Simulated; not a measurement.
# From J_ij to an ordering temperature, by hand: MnS2

Given the computed couplings of MnS2, work out by hand what they imply, and check the program's own numbers.

Program: an electronic-structure code. Level of theory: PBEsol with U = 4 eV on Mn d; plane-wave spin-polarised DFT, collinear, default PAW files, exchange couplings from one run's states. Results are calculated unless marked as measured.

In doubt: couplings from runs with rigid moments are approximate, which bears on exchange couplings and what follows from them.

## 1. The starting structure

Symmetry: R-3m, No. 166, trigonal system. The conventional cell has a = 3.362 Å, b = 3.362 Å, c = 19.585 Å, α = 90.00°, β = 90.00°, γ = 120.00°. Mn has 6 S at 2.34 Å nearest. Nearest to S lie 3 Mn at 2.34 Å. Farther neighbours and most contacts between anions are not listed.

## 2. What the run gave

input.yaml reads:

```yaml
crystal:
  lattice:
    - [1.6810790954, 0.9705714683, 6.5283768419]
    - [-1.6810790954, 0.9705714683, 6.5283768419]
    - [0.0, -1.9411429365, 6.5283768419]
  atoms:
    - { symbol: Mn, position: [0.0, 0.0, 0.0], spin: 3.4 }
    - { symbol: S, position: [0.5999291, 0.5999291, 0.5999291] }
    - { symbol: S, position: [0.4000709, 0.4000709, 0.4000709] }
magnetization:
  spin_polarized: true
kpoints:
  mp_grid: { grid: [10, 10, 10] }
  band_path:
    path:
      - [0.0, 0.0, 0.0]
      - [0.5, 0.5, 0.5]
      - [0.8185982244, 0.1814017756, 0.5]
      - [0.5, -0.1814017756, 0.1814017756]
      - [0.5, 0.0, 0.0]
      - [0.0, 0.0, 0.0]
      - [0.3407008878, -0.3407008878, 0.0]
    npoints: 11
hamiltonian:
  xc: pbesol
  hubbard:
    sites: [{ species: Mn, l: d, u_eff: 4.0, starting_ns: occupation_matrices }]
scf:
  occupations: { method: fermi_dirac, width: 0.1 }
  lower_state_search: "off"
output:
  write_bands: true
  eigenstates:
    nscf_kmesh: { grid: [10, 10, 10] }
    top_band: c28
    exchange_couplings: { magnetic: [{ species: Mn }] }
checkpoint:
  read: ground.run
```

The run is started by

```bash
> dft run input.yaml --threads 2 --pin off --max-ram 5120MiB --backend cpu --events-out ev --progress --plain --runs-dir out
```

Numbers of over 12 decimals in the logs are rounded to 6 here.

The log of the run:

```text
[...]
k-point 0 ↑: bands = [... 10 lower, 1.2523, 2.9761, 5.4164, 6.0574, 6.0574, 7.7328, 7.7328, 11.7866, ... 2 higher]
  k-point 1 ↑: bands = [... 10 lower, 1.2291, 2.9442, 5.4507, 5.6192, 5.9236, 7.1638, 7.6323, 12.1474, ... 2 higher]
  k-point 2 ↑: bands = [... 10 lower, 1.1375, 2.8201, 4.4465, 5.5120, 5.5485, 6.4438, 7.4726, 12.4506, ... 2 higher]
  k-point 115 ↓: bands = [... 10 lower, 5.8227, 5.8227, 7.7042, 7.7042, 8.6091, 9.5943, 9.5943, 11.8780, ... 2 higher]
Occupation matrices written to <dir>
[key lines of the parts left out:]
SCF converged after 12 iterations
Magnetization: 3.0052 μB (15.0026 up, 11.9974 down)
Free energy (F): -5637.828919 eV
Fermi energy:    6.017053 eV
```

It took 8 min on 2 threads of Arm Neoverse V2, shared host; peak memory 1.6 GiB.

This run about the ferromagnetic state, at constrained moments, gave the couplings below. The convention is E = −Σ J_ij e_i·e_j over ordered pairs of unit vectors, so every pair counts twice and J > 0 favours parallel moments. The Mn atoms that carry the moments see the same couplings, so one of them stands for all; s is +1 for neighbours whose moment is parallel in this state and −1 for opposed ones.

```tsv
distance (Å)	neighbours z	s	J (meV)
3.36	6	+1	10.1
5.82	6	+1	0.826
6.72	6	+1	-1.07
6.81	6	+1	-0.0249
7.60	6	+1	0.0755
```

Shells beyond 7.60 Å are left out: from this cut on the running sum stays, over the next shells, within 2.5 % of the sum out to 11.6 Å, so closeness to the program's value is partly built in; the exercise shows the formula.

## 3. Mean-field temperature

In mean field each spin sees h = 2 J₀ m along its own direction, with J₀ = Σ z s J (the 2 comes from counting each pair twice). For classical unit spins m = coth x − 1/x with x = h/k_BT, which is x/3 for small x, so order sets in at k_BT = 2 J₀/3.

| distance (Å) | z × s × J | term (meV) | running J₀ (meV) | 2 J₀/3k_B (K) |
| --- | --- | --- | --- | --- |
| 3.36 | 6 × (+1) × (10.1) | 60.6 | 60.6 | 469 |
| 5.82 | 6 × (+1) × (0.826) | 4.96 | 65.6 | 507 |
| 6.72 | 6 × (+1) × (-1.07) | -6.42 | 59.1 | 458 |
| 6.81 | 6 × (+1) × (-0.0249) | -0.149 | 59.0 | 456 |
| 7.60 | 6 × (+1) × (0.0755) | 0.453 | 59.4 | 460 |

With k_B = 0.08617 meV/K: T = 2 × 59.44 / (3 × 0.08617) = 460 K. The program, summing all shells, gives 474 K.

## 4. Spin waves

A small precession e_i ∝ exp(iq·R_i) about the ferromagnet obeys ħω(q) = (2g/μ)[J(0) − J(q)], without damping, with g = 2, μ = 3.010 the moment in Bohr magnetons that a rotation carries, and J(q) = Σ J cos(q·R). At the point L, q = (0.500, 0.000, 0.000) in fractions of the reciprocal vectors:

| distance (Å) | z | Σ cos(q·R) | (z − Σ cos) × J (meV) |
| --- | --- | --- | --- |
| 3.36 | 6 | -2.00 | 80.8 |
| 5.82 | 6 | -2.00 | 6.61 |
| 6.72 | 6 | 6.00 | 0 |
| 6.81 | 6 | 2.00 | -0.0996 |
| 7.60 | 6 | -6.00 | 0.906 |

The sum is 88.2 meV, so ħω = 4 × 88.21 / 3.010 = 117 meV. The program's branch has 120 meV there.

## 5. Energies of other orders

The energy of a collinear order is −Σ z s J a spin, with the signs s of that order. Summed by program over every pair out to 11.6 Å, against the free energies of self-consistent runs at a smearing of 0.1 eV (meV a magnetic atom, above «ferro +»; q in fractions of the reciprocal vectors of the smallest cell):

| typed order | from the couplings | self-consistent | largest moment (μB) |
| --- | --- | --- | --- |
| antiferro q=(0,0,1/2) +− | 89.7 | 89.0 | 3.29 |

## 6. What came out

* J₀ from the table: 59.4 meV
* mean-field temperature by hand: 460 K
* mean-field temperature of the program: 474 K
* magnon at L, by hand and by the program: 117 and 120 meV

The table gives J₀ = 59.4 meV and a mean-field temperature of 460 K, 3.0 % from the program's value. Summed by distance, the neighbours at 3.36 Å support the order most, with 60.6 meV. The negative terms, 2 of 5, work against the order and lower J₀ by 6.57 meV together. The couplings miss the energies of the other orders by up to 1 %; leaving out the last 1 Å of pairs moves the sums by up to 0.0218 meV. Mean field leaves out fluctuations and overshoots; the program gave no Tyablikov temperature for this state.

What this leaves open: In sibling runs with other settings (the kind of rotation, Hund's J and double counting; 2 of 3 at rigid moments) this order has 328 K in mean field; it is not, or not firmly, in 2 (rigid moments and around mean field). This exercise is set only for crystals whose listed pairs give the program's mean-field value within 4 %, so that agreement is no test of the method. Temperatures are for classical spins of fixed length. The cell is a computed entry of a database, at its computed volume; whether it is the phase that this substance takes at low temperature was not checked, so the results belong to this structure alone. Left out of this account: 3 Monte Carlo runs that failed a check (kept pairs that miss the full mean field or do not join the spins in all directions, a cold end out of equilibrium, or a doubtful anisotropy). The program's own search for lower states was off in the run that this rests on.

[Logs and program files are shortened in this print: banners, set-up blocks, solver, clock and traceback lines can be left out without a mark of their own.]

[Logs are printed without paths, hosts, clocks, repeated set-up lines and the standing remarks that a program may print on its own settings, such as how far it seeks lower states.]

[Hosts, paths, dates, database ids (printed as entryN), source tags and the programs' standing remarks are cut or masked in the printed files.]

[Where a cell is said to come from a database of computed structures, the database is the Materials Project.]
